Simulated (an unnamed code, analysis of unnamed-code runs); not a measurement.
# N-H pair in ZnO: local vibrational mode against experiment

Subject: N-H pair in ZnO. Wanted: its local vibrational mode, in one set-up (r2SCAN, 72-site cell, r2SCAN lattice, 500 eV, k: the single point 1/4 1/4 1/4, anharmonic cut along the mode). The model is a cell of 72 host atoms with N put on another atom's site and H put in between. The frequencies come from force constants among the defect atom and its neighbours, with the masses of the isotopes named. A meta-GGA costs about twice a GGA and mends lattice constants and part of the gap.

Measured beforehand: N-H stretch, 1H: 3150.6 cm⁻¹, by FTIR absorption (quoted in “Hydrogen-related defects in hydrothermally grown ZnO studied by Fourier Transform Infrared Spectroscopy”, 2010, Halvard Haug, quoting earlier work (2007)). N-D stretch, 2H: 2339.7 cm⁻¹, by FTIR absorption (quoted in “Hydrogen-related defects in hydrothermally grown ZnO studied by Fourier Transform Infrared Spectroscopy”, 2010, Halvard Haug, quoting earlier work (2007)).

Program: the unnamed code. Level of theory: plane-wave PAW DFT, r2SCAN; relaxation of all atoms of a defect supercell. Results are calculated unless marked as measured.

### 1. The structure

The cell holds 73 atoms: 36 Zn, 35 O, 1 N and 1 H. Cell: a = 9.706 Å, b = 9.706 Å, c = 10.422 Å, α = 90.0°, β = 90.0°, γ = 120.0°. It derives from ZnO (space group P6_3mc). Nearest the centre at fractional (0.502, 0.584, 0.424): H73 at 0.51 Å, N36 at 0.51 Å, Zn46 at 1.86 Å, Zn38 at 1.86 Å, Zn33 at 1.88 Å, Zn14 at 2.48 Å, O68 at 2.83 Å, O60 at 2.83 Å.

The host's primitive cell comes from a first run (plane-wave PAW DFT, r2SCAN; relaxation of the host's cell and atoms): vectors of 3.235, 3.235 and 5.211 Å. That is 11.81 Å³ an atom, 0.8 % under the diffraction cell's volume. The supercell is built on it.

### 2. Relaxation, charge 0

Every later number rests on the structure around the defect, so the atoms are relaxed at the host's lattice first.

relax/input.yaml reads:

```yaml
relax:
  f_tol: 0.01
  max_steps: 80
  random_displacement: { amplitude: 0.02, seed: 994 }
crystal:
  lattice:
    - [9.70585879, 0.0, 0.0]
    - [-4.8529294, 8.40552028, 0.0]
    - [0.0, 0.0, 10.42205777]
  atoms:
    - { symbol: Zn, position: [0.111111111, 0.222222222, 0.249833671] }
    - { symbol: Zn, position: [0.222222222, 0.111111111, -0.000166329] }
    - { symbol: O, position: [0.222222222, 0.111111111, 0.189671329] }
    - { symbol: O, position: [0.111111111, 0.222222222, 0.439671329] }
    - { symbol: Zn, position: [0.111111111, 0.222222222, 0.749833671] }
    - { symbol: Zn, position: [0.222222222, 0.111111111, 0.499833671] }
    - { symbol: O, position: [0.222222222, 0.111111111, 0.689671329] }
    - { symbol: O, position: [0.111111111, 0.222222222, 0.939671329] }
    - { symbol: Zn, position: [0.111111111, 0.555555556, 0.249833671] }
    - { symbol: Zn, position: [0.222222222, 0.444444444, -0.000166329] }
    - { symbol: O, position: [0.222222222, 0.444444444, 0.189671329] }
    - { symbol: O, position: [0.111111111, 0.555555556, 0.439671329] }
    - { symbol: Zn, position: [0.111111111, 0.555555556, 0.749833671] }
    - { symbol: Zn, position: [0.222222222, 0.444444444, 0.499833671] }
    - { symbol: O, position: [0.222222222, 0.444444444, 0.689671329] }
    - { symbol: O, position: [0.111111111, 0.555555556, 0.939671329] }
    - { symbol: Zn, position: [0.111111111, 0.888888889, 0.249833671] }
    - { symbol: Zn, position: [0.222222222, 0.777777778, -0.000166329] }
    - { symbol: O, position: [0.222222222, 0.777777778, 0.189671329] }
    - { symbol: O, position: [0.111111111, 0.888888889, 0.439671329] }
    - { symbol: Zn, position: [0.111111111, 0.888888889, 0.749833671] }
    - { symbol: Zn, position: [0.222222222, 0.777777778, 0.499833671] }
    - { symbol: O, position: [0.222222222, 0.777777778, 0.689671329] }
    - { symbol: O, position: [0.111111111, 0.888888889, 0.939671329] }
    - { symbol: Zn, position: [0.444444444, 0.222222222, 0.249833671] }
    - { symbol: Zn, position: [0.555555556, 0.111111111, -0.000166329] }
    - { symbol: O, position: [0.555555556, 0.111111111, 0.189671329] }
    - { symbol: O, position: [0.444444444, 0.222222222, 0.439671329] }
    - { symbol: Zn, position: [0.444444444, 0.222222222, 0.749833671] }
    - { symbol: Zn, position: [0.555555556, 0.111111111, 0.499833671] }
    - { symbol: O, position: [0.555555556, 0.111111111, 0.689671329] }
    - { symbol: O, position: [0.444444444, 0.222222222, 0.939671329] }
    - { symbol: Zn, position: [0.444444444, 0.555555556, 0.249833671] }
    - { symbol: Zn, position: [0.555555556, 0.444444444, -0.000166329] }
    - { symbol: O, position: [0.555555556, 0.444444444, 0.189671329] }
    - { symbol: "N", position: [0.444444444, 0.555555556, 0.439671329] }
    - { symbol: Zn, position: [0.444444444, 0.555555556, 0.749833671] }
    - { symbol: Zn, position: [0.555555556, 0.444444444, 0.499833671] }
    - { symbol: O, position: [0.555555556, 0.444444444, 0.689671329] }
    - { symbol: O, position: [0.444444444, 0.555555556, 0.939671329] }
    - { symbol: Zn, position: [0.444444444, 0.888888889, 0.249833671] }
    - { symbol: Zn, position: [0.555555556, 0.777777778, -0.000166329] }
    - { symbol: O, position: [0.555555556, 0.777777778, 0.189671329] }
    - { symbol: O, position: [0.444444444, 0.888888889, 0.439671329] }
    - { symbol: Zn, position: [0.444444444, 0.888888889, 0.749833671] }
    - { symbol: Zn, position: [0.555555556, 0.777777778, 0.499833671] }
    - { symbol: O, position: [0.555555556, 0.777777778, 0.689671329] }
    - { symbol: O, position: [0.444444444, 0.888888889, 0.939671329] }
    - { symbol: Zn, position: [0.777777778, 0.222222222, 0.249833671] }
    - { symbol: Zn, position: [0.888888889, 0.111111111, -0.000166329] }
    - { symbol: O, position: [0.888888889, 0.111111111, 0.189671329] }
    - { symbol: O, position: [0.777777778, 0.222222222, 0.439671329] }
    - { symbol: Zn, position: [0.777777778, 0.222222222, 0.749833671] }
    - { symbol: Zn, position: [0.888888889, 0.111111111, 0.499833671] }
    - { symbol: O, position: [0.888888889, 0.111111111, 0.689671329] }
    - { symbol: O, position: [0.777777778, 0.222222222, 0.939671329] }
    - { symbol: Zn, position: [0.777777778, 0.555555556, 0.249833671] }
    - { symbol: Zn, position: [0.888888889, 0.444444444, -0.000166329] }
    - { symbol: O, position: [0.888888889, 0.444444444, 0.189671329] }
    - { symbol: O, position: [0.777777778, 0.555555556, 0.439671329] }
    - { symbol: Zn, position: [0.777777778, 0.555555556, 0.749833671] }
    - { symbol: Zn, position: [0.888888889, 0.444444444, 0.499833671] }
    - { symbol: O, position: [0.888888889, 0.444444444, 0.689671329] }
    - { symbol: O, position: [0.777777778, 0.555555556, 0.939671329] }
    - { symbol: Zn, position: [0.777777778, 0.888888889, 0.249833671] }
    - { symbol: Zn, position: [0.888888889, 0.777777778, -0.000166329] }
    - { symbol: O, position: [0.888888889, 0.777777778, 0.189671329] }
    - { symbol: O, position: [0.777777778, 0.888888889, 0.439671329] }
    - { symbol: Zn, position: [0.777777778, 0.888888889, 0.749833671] }
    - { symbol: Zn, position: [0.888888889, 0.777777778, 0.499833671] }
    - { symbol: O, position: [0.888888889, 0.777777778, 0.689671329] }
    - { symbol: O, position: [0.777777778, 0.888888889, 0.939671329] }
    - { symbol: H, position: [0.560109001, 0.613387999, 0.408184329] }
basis:
  ecutwfc: 500
  xc_grid: 2
hamiltonian:
  xc: r2scan
kpoints:
  mp_grid: { grid: [1, 1, 1], shift: [0.25, 0.25, 0.25] }
scf:
  occupations: { method: fermi_dirac, width: 0.01 }
  max_iter: 120
output:
  forces: true
checkpoint:
  write: "../relax.run"
  compress: false
  write_wavefunctions: true
  write_every: 100000
```

On the command line:

```sh
> dft run input.yaml --threads 2 --pin off --max-ram 4710MiB --backend cpu --events-out ev --progress --plain --runs-dir out
```

Numbers of over 12 decimals in the logs are rounded to 6 here.

The log of the run:

```text
[... repeated set-up lines and file paths are left out, and long positions are rounded to six places ...]
Engine: dft, aarch64-unknown-linux-gnu
Pseudopotentials: kind: paw
Pseudopotential: Zn, paw, valence charge 12, recommended cutoff 500 eV (meta_gga), Zn.paw
Pseudopotential: O, paw, valence charge 6, recommended cutoff 500 eV (meta_gga), O.paw
Pseudopotential: N, paw, valence charge 5, recommended cutoff 500 eV (meta_gga), N.paw
Pseudopotential: H, paw, valence charge 1, recommended cutoff 500 eV (meta_gga), H.paw
Functional definition: r2SCAN
  parameter k0 = 0.174
  parameter k1 = 0.065
  parameter a1 = 4.9479
  exchange = r2scan_x(k0 = k0, k1 = k1, a1 = a1)
  correlation = r2scan_c
Crystal: 73 atoms, lattice volume = 850.261 Å³
Basis set: ecut = 500 eV, 21585 PW (Γ), exchange–correlation on 144×144×160 points (8 copies of the dense FFT grid, shifted against one another)
Bands: 397, of which v1, the nominal top of the filled ones, is band 324 counted from 1 (323 counted from 0)
Symmetry: 1 space group operations
k-points: 1
Non-local potential: Zn, projectors of the file, l = 0: 2, l = 1: 2, l = 2: 3, l = 3: 1
Non-local potential: O, projectors of the file, l = 0: 2, l = 1: 2, l = 2: 1
Non-local potential: N, projectors of the file, l = 0: 2, l = 1: 2, l = 2: 1
Non-local potential: H, projectors of the file, l = 0: 2, l = 1: 1
PAW form: soft (Blöchl's): semilocal exchange-correlation on the pseudo side does not see the compensation charge
PAW frozen core: Zn, regenerated for the run's functional (the file was generated under x = pbe(κ = 0.804, μ = 0.219515), c = pbe(β = 0.066725))
PAW frozen core: O, regenerated for the run's functional (the file was generated under x = pbe(κ = 0.804, μ = 0.219515), c = pbe(β = 0.066725))
PAW frozen core: N, regenerated for the run's functional (the file was generated under x = pbe(κ = 0.804, μ = 0.219515), c = pbe(β = 0.066725))
PAW one-centre angular grid: Zn, 590 points (default); XC on 261 of its mesh's 2673 points in the sphere
PAW one-centre angular grid: O, 302 points (default); XC on 160 Gauss nodes
PAW one-centre angular grid: N, 302 points (default); XC on 160 Gauss nodes
PAW one-centre angular grid: H, 302 points (default); XC on 160 Gauss nodes
Initial density: superposition of atomic densities (neutral atoms: chi_scale 0, normalization atom), corrected by the library's trained network
Initial wavefunctions: pseudopotential atomic-orbital guess
Functional: x = r2scan, c = r2scan; τ floored in thin density (d = 2e-4 eV/Å³)
SCF iter   1: F=—  HF=-140048.432199 eV  |F-HF|=—  |Δ(HF+E_count)|=         —  Δρ=2.01e-2  dr2=1.66e0  dr2_τ=1.87e0  ethr=1.77e-3  ⟨swp⟩=6.0  Hψ=1657  notcnv=0  defer=6
preconditioner: auto → Resta (q_TF=auto, 2.608 Å⁻¹)  ε∞=6.6  [insulator: Δε(μ)=2.888 eV  Ē_g=13.731 eV  σ=0.010 eV  W_gap=1.00  n_scr=242 (ndim 8)  ℏωp=32.4 eV  f_vac=0.033  D(μ)=0.00/eV (n_scr^D=0)  ε∞_Penn≈6.6]
SCF iter   2: F=—  HF=-140048.842618 eV  |F-HF|=—  |Δ(HF+E_count)|=   4.10e-1  Δρ=4.93e-3  dr2=1.67e-1  dr2_τ=1.21e-2  ethr=2.56e-4  ⟨swp⟩=2.0  Hψ=752  notcnv=0  defer=67
SCF iter   3: F=—  HF=-140048.796147 eV  |F-HF|=—  |Δ(HF+E_count)|=   4.65e-2  Δρ=4.74e-3  dr2=9.55e-2  dr2_τ=3.60e-3  ethr=2.57e-5  ⟨swp⟩=2.0  Hψ=624  notcnv=0  defer=67
SCF iter   4: F=—  HF=-140048.775339 eV  |F-HF|=—  |Δ(HF+E_count)|=   2.08e-2  Δρ=5.47e-4  dr2=1.81e-3  dr2_τ=4.29e-4  ethr=1.47e-5  ⟨swp⟩=2.0  Hψ=624  notcnv=0  defer=67
SCF iter   5: F=—  HF=-140048.777503 eV  |F-HF|=—  |Δ(HF+E_count)|=   2.16e-3  Δρ=2.76e-4  dr2=4.46e-4  dr2_τ=4.24e-5  ethr=2.79e-7  ⟨swp⟩=3.0  Hψ=620  notcnv=0  defer=67
SCF iter   6: F=—  HF=-140048.777883 eV  |F-HF|=—  |Δ(HF+E_count)|=   3.80e-4  Δρ=1.48e-4  dr2=1.32e-4  dr2_τ=2.40e-5  ethr=6.89e-8  ⟨swp⟩=3.0  Hψ=649  notcnv=0  defer=67
SCF iter   7: F=—  HF=-140048.777846 eV  |F-HF|=—  |Δ(HF+E_count)|=   3.70e-5  Δρ=4.35e-5  dr2=1.13e-5  dr2_τ=5.96e-7  ethr=2.04e-8  ⟨swp⟩=3.0  Hψ=620  notcnv=0  defer=67
SCF iter   8: F=-140048.777848 eV  HF=-140048.777849 eV  |F-HF|=2.42e-7  |Δ(HF+E_count)|=   2.53e-6  Δρ=1.87e-5  dr2=2.38e-6  dr2_τ=1.91e-7  ethr=3.86e-10  ⟨swp⟩=5.0  Hψ=1558  notcnv=0
SCF 1 converged in 8 iterations: F = -140048.777848 eV  dr2 = 2.38e-6
  greatest PAW one-centre occupation: 0.987 electrons in one spin orbital (limit 2), on the Zn atom at site 21 (counted from 0), in its partial waves of l = 2
relax step   1: F+E_penalty+E_count = -140048.77784839 eV  Δ(F+E_penalty+E_count) = +0.000e0 eV  max|allowed force component| = 1.311e0 eV/Å  Δτ_max = 0.0000 Å  (8 SCF iters, dr2 threshold 2.50e-6 eV, accepted)
[... the SCF cycles and remarks between the steps are left out from here to the last step ...]
relax step   2: F+E_penalty+E_count = -140049.14912842 eV  Δ(F+E_penalty+E_count) = -3.713e-1 eV  max|allowed force component| = 7.599e-1 eV/Å  Δτ_max = 0.0770 Å  (6 SCF iters, dr2 threshold 1.00e-4 eV, accepted)
relax step   3: F+E_penalty+E_count = -140049.32885530 eV  Δ(F+E_penalty+E_count) = -1.797e-1 eV  max|allowed force component| = 7.819e-1 eV/Å  Δτ_max = 0.1121 Å  (7 SCF iters, dr2 threshold 3.61e-5 eV, accepted)
relax step   4: F+E_penalty+E_count = -140049.34555369 eV  Δ(F+E_penalty+E_count) = -1.670e-2 eV  max|allowed force component| = 7.867e-2 eV/Å  Δτ_max = 0.0147 Å  (4 SCF iters, dr2 threshold 1.00e-4 eV, accepted)
relax step   5: F+E_penalty+E_count = -140049.34649521 eV  Δ(F+E_penalty+E_count) = -9.415e-4 eV  max|allowed force component| = 3.383e-2 eV/Å  Δτ_max = 0.0092 Å  (7 SCF iters, dr2 threshold 3.87e-7 eV, accepted)
relax step   6: F+E_penalty+E_count = -140049.34719302 eV  Δ(F+E_penalty+E_count) = -6.978e-4 eV  max|allowed force component| = 1.818e-2 eV/Å  Δτ_max = 0.0237 Å  (7 SCF iters, accepted)
relax step   7: F+E_penalty+E_count = -140049.34760457 eV  Δ(F+E_penalty+E_count) = -4.116e-4 eV  max|allowed force component| = 1.532e-2 eV/Å  Δτ_max = 0.0174 Å  (7 SCF iters, accepted)
SCF iter   1: F=—  HF=-140049.346938 eV  |F-HF|=—  |Δ(HF+E_count)|=         —  Δρ=2.41e-4  dr2=2.37e-4  dr2_τ=8.69e-4  ethr=2.43e-7  ⟨swp⟩=5.0  Hψ=1102  notcnv=0  defer=67
SCF iter   2: F=—  HF=-140049.347012 eV  |F-HF|=—  |Δ(HF+E_count)|=   7.47e-5  Δρ=1.19e-4  dr2=5.00e-5  dr2_τ=2.13e-6  ethr=3.65e-8  ⟨swp⟩=2.0  Hψ=746  notcnv=0  defer=67
SCF iter   3: F=—  HF=-140049.347681 eV  |F-HF|=—  |Δ(HF+E_count)|=   6.69e-4  Δρ=1.98e-5  dr2=2.67e-6  dr2_τ=3.08e-7  ethr=7.71e-9  ⟨swp⟩=2.0  Hψ=619  notcnv=0  defer=67
SCF iter   4: F=—  HF=-140049.347682 eV  |F-HF|=—  |Δ(HF+E_count)|=   1.16e-6  Δρ=1.13e-5  dr2=7.31e-7  dr2_τ=8.02e-8  ethr=4.13e-10  ⟨swp⟩=2.0  Hψ=652  notcnv=0  defer=67
SCF iter   5: F=—  HF=-140049.347682 eV  |F-HF|=—  |Δ(HF+E_count)|=   6.59e-8  Δρ=3.88e-6  dr2=1.49e-7  dr2_τ=4.99e-9  ethr=1.13e-10  ⟨swp⟩=2.0  Hψ=649  notcnv=0  defer=67
SCF iter   6: F=-140049.347682 eV  HF=-140049.347682 eV  |F-HF|=2.70e-8  |Δ(HF+E_count)|=   2.70e-8  Δρ=1.90e-6  dr2=3.58e-8  dr2_τ=2.43e-9  ethr=1.54e-11  ⟨swp⟩=5.0  Hψ=1551  notcnv=0
SCF 8 converged in 6 iterations: F = -140049.347682 eV  dr2 = 3.58e-8
relax step   8: F+E_penalty+E_count = -140049.34768208 eV  Δ(F+E_penalty+E_count) = -7.751e-5 eV  max|allowed force component| = 6.382e-3 eV/Å  Δτ_max = 0.0052 Å  (6 SCF iters, accepted)
NSCF: frozen V_eff on 1 k-points
the band table was solved once a step of the walk had ended and its energy, with any forces and stress, was formed, with the checks that follow a solve (1311 applications of the Hamiltonian). They found nothing against the state; [...]
iter 1 solved again at ethr=5.53e-12 eV; its pass at ethr=3.10e-3 eV (dr2=3.58e-8 eV) is discarded
SCF iter   1: F=—  HF=-140049.347682 eV  |F-HF|=—  |Δ(HF+E_count)|=         —  Δρ=1.90e-6  dr2=3.58e-8  dr2_τ=2.43e-9  ethr=5.53e-12  ⟨swp⟩=1.0  Hψ=1103  notcnv=0
SCF iter   2: F=-140049.347682 eV  HF=-140049.347682 eV  |F-HF|=4.19e-9  |Δ(HF+E_count)|=   4.95e-9  Δρ=8.08e-7  dr2=1.18e-8  dr2_τ=5.15e-10  ethr=5.52e-12  ⟨swp⟩=4.0  Hψ=1333  notcnv=0
SCF 9 converged in 2 iterations: F = -140049.347682 eV  dr2 = 1.18e-8
NSCF: frozen V_eff on 1 k-points
the band table was solved once a step of the walk had ended and its energy, with any forces and stress, was formed, with the checks that follow a solve (1092 applications of the Hamiltonian). They found nothing against the state; [...]
SCF converged after 2 iterations
Free energy (F): -140049.347682 eV
Harris-Foulkes:  -140049.347682 eV  (|F-HF|=4.19e-9)
Internal energy: -140049.347682 eV  (E = F + TS)
E sigma→0 (E₀):  -140049.347682 eV
Fermi energy:    8.274628 eV
--- Per-component energies (eV) ---
  E_band       = 912.017471
  E_kinetic    = 11002.110515
  E_local      = -71938.668671  (includes V_loc(G=0)·N_el)
  E_nonlocal   = 24161.681523
  E_hartree    = 29685.170671
  E_xc         = -7067.285544
  E_vxc        = -5678.829302  (∫ρ·V_xc dr)
  E_paw        = -72488.271487  (= ΣΔE_a)
  E_vpaw       = -16348.360167  (= ΣTr[D̂ρ^β])
  E_aug_tail   = 0.031969  (compensation charges beyond the density's cutoff)
  E_vtau       = 343.711191  (kinetic-family band-sum trace: ∫τ·v_τ [+ j·A + Jᵃ·Aᵃ] dr)
  E_ewald      = -53396.394888
  E_core_change = -7.721771  (= ΣΔE_core)
  E_smearing   = -0.000000  (= −TS)
  E_closure    = 0.000000  (closes the sum)
  Σ components = -140049.347682   (vs F -140049.347682, Δ=0.00e0)
--- Forces (eV/Å), atoms counted from 1 ---
  atom   1  Zn     0.00066007     0.00135850    -0.00207638
  atom   2  Zn    -0.00046491     0.00061747    -0.00187898
  [... 11 atoms left out ...]
  atom  14  Zn     0.00224725    -0.00038805    -0.00187415
  [... 18 atoms left out ...]
  atom  33  Zn     0.00194614     0.00188549    -0.00197674
  [... 1 atom left out ...]
  atom  35  O     -0.00053666     0.00085830    -0.00218852
  atom  36  N      0.00302242     0.00550557    -0.00274620
  [... 1 atom left out ...]
  atom  38  Zn    -0.00350957     0.00321533     0.00260551
  [... 4 atoms left out ...]
  atom  43  O      0.00054199    -0.00073910    -0.00043860
  [... 2 atoms left out ...]
  atom  46  Zn    -0.00228843    -0.00636365    -0.00194477
  [... 13 atoms left out ...]
  atom  60  O      0.00220442    -0.00040369    -0.00304607
  [... 7 atoms left out ...]
  atom  68  O      0.00149384     0.00368327    -0.00243004
  [... 4 atoms left out ...]
  atom  73  H     -0.00400240    -0.00576891     0.00134286
  max |Σ_I F_I| component: 1.40e-1 eV/Å
--- Band table (eV) ---
  k-point 0: bands = ["-12.0062", "-11.8922", "-11.8707", "-11.8350", [... 389 left out ...] "17.8183", "17.8562", "17.8776", "17.9488"]
--- Relaxed structure (8 steps of the walk, 8 accepted, 0 SCFs on fresh bases) ---
  F+E_penalty+E_count = -140049.34768208 eV   max|allowed force component| = 6.382e-3 eV/Å
  atoms:
    - { symbol: Zn, position: [0.107365, 0.219416, 0.249357] }
    - { symbol: Zn, position: [0.220330, 0.109723, 4.4483248759173736e-5] }
    [... 11 atoms left out ...]
    - { symbol: Zn, position: [0.236180, 0.450737, 0.494072] }
    [... 18 atoms left out ...]
    - { symbol: Zn, position: [0.430820, 0.549736, 0.241296] }
    [... 1 atom left out ...]
    - { symbol: O, position: [0.551561, 0.443183, 0.187620] }
    - { symbol: N, position: [0.465251, 0.566331, 0.435695] }
    [... 1 atom left out ...]
    - { symbol: Zn, position: [0.551150, 0.431604, 0.509049] }
    [... 4 atoms left out ...]
    - { symbol: O, position: [0.551752, 0.776396, 0.187258] }
    [... 2 atoms left out ...]
    - { symbol: Zn, position: [0.551735, 0.786062, 0.508492] }
    [... 13 atoms left out ...]
    - { symbol: O, position: [0.775834, 0.551799, 0.441306] }
    [... 7 atoms left out ...]
    - { symbol: O, position: [0.776349, 0.890162, 0.441000] }
    [... 4 atoms left out ...]
    - { symbol: H, position: [0.578421, 0.620925, 0.398221] }
```

Elapsed: 9 min, on 2 threads of Arm Neoverse V1, shared host; peak memory 2.8 GiB; 18 min of CPU time.

Step by step:

```
step  energy less that of the first step (eV)  largest force component (eV/Å)
   1                                   0.0000                          1.3110
   2                                  -0.3713                          0.7599
   3                                  -0.5510                          0.7819
   4                                  -0.5677                          0.0787
   5                                  -0.5686                          0.0338
   6                                  -0.5693                          0.0182
   7                                  -0.5698                          0.0153
   8                                  -0.5698                          0.0064
```

The atoms that moved most (Å, from the sites as typed, ahead of the random displacement, the mean shift of all atoms taken out):

```
atom      dx      dy      dz  length
 H73   0.144   0.064  -0.103   0.188
 N36   0.152   0.091  -0.040   0.182
Zn38   0.022  -0.107   0.097   0.146
Zn33  -0.102  -0.048  -0.088   0.143
Zn46  -0.075   0.070   0.091   0.138
Zn14   0.107   0.054  -0.059   0.134
 O11  -0.077  -0.042  -0.051   0.102
 O39   0.025  -0.020   0.074   0.081
```

The atoms nearest to the centre after the run:

```
atom  distance (Å)
 N36         0.335
 H73         0.694
Zn46         1.974
Zn38         1.979
Zn33         1.996
Zn14         2.353
 O68         2.832
 O60         2.833
```

Neighbours of the added atoms: H73: N36 1.03, Zn33 2.05, Zn38 2.07 Å.

Numbers from this step:

```yaml
free_energy: -140049.3477 eV
```

The relaxation ends 7.8 meV an atom lower than the displaced start, with a largest force component of 0.0064 eV/Å.

(Continued in part 2 of 2.)

[Logs are printed without paths, hosts, clocks, repeated set-up lines and the standing remarks that a program may print on its own settings, such as how far it seeks lower states.]

[Hosts, paths, dates, database ids (printed as entryN), source tags and the programs' standing remarks are cut or masked in the printed files.]

[For some hosts the program warned that the k-mesh of the response run may be too coarse for force constants and the static dielectric constant; such warnings are not shown here.]
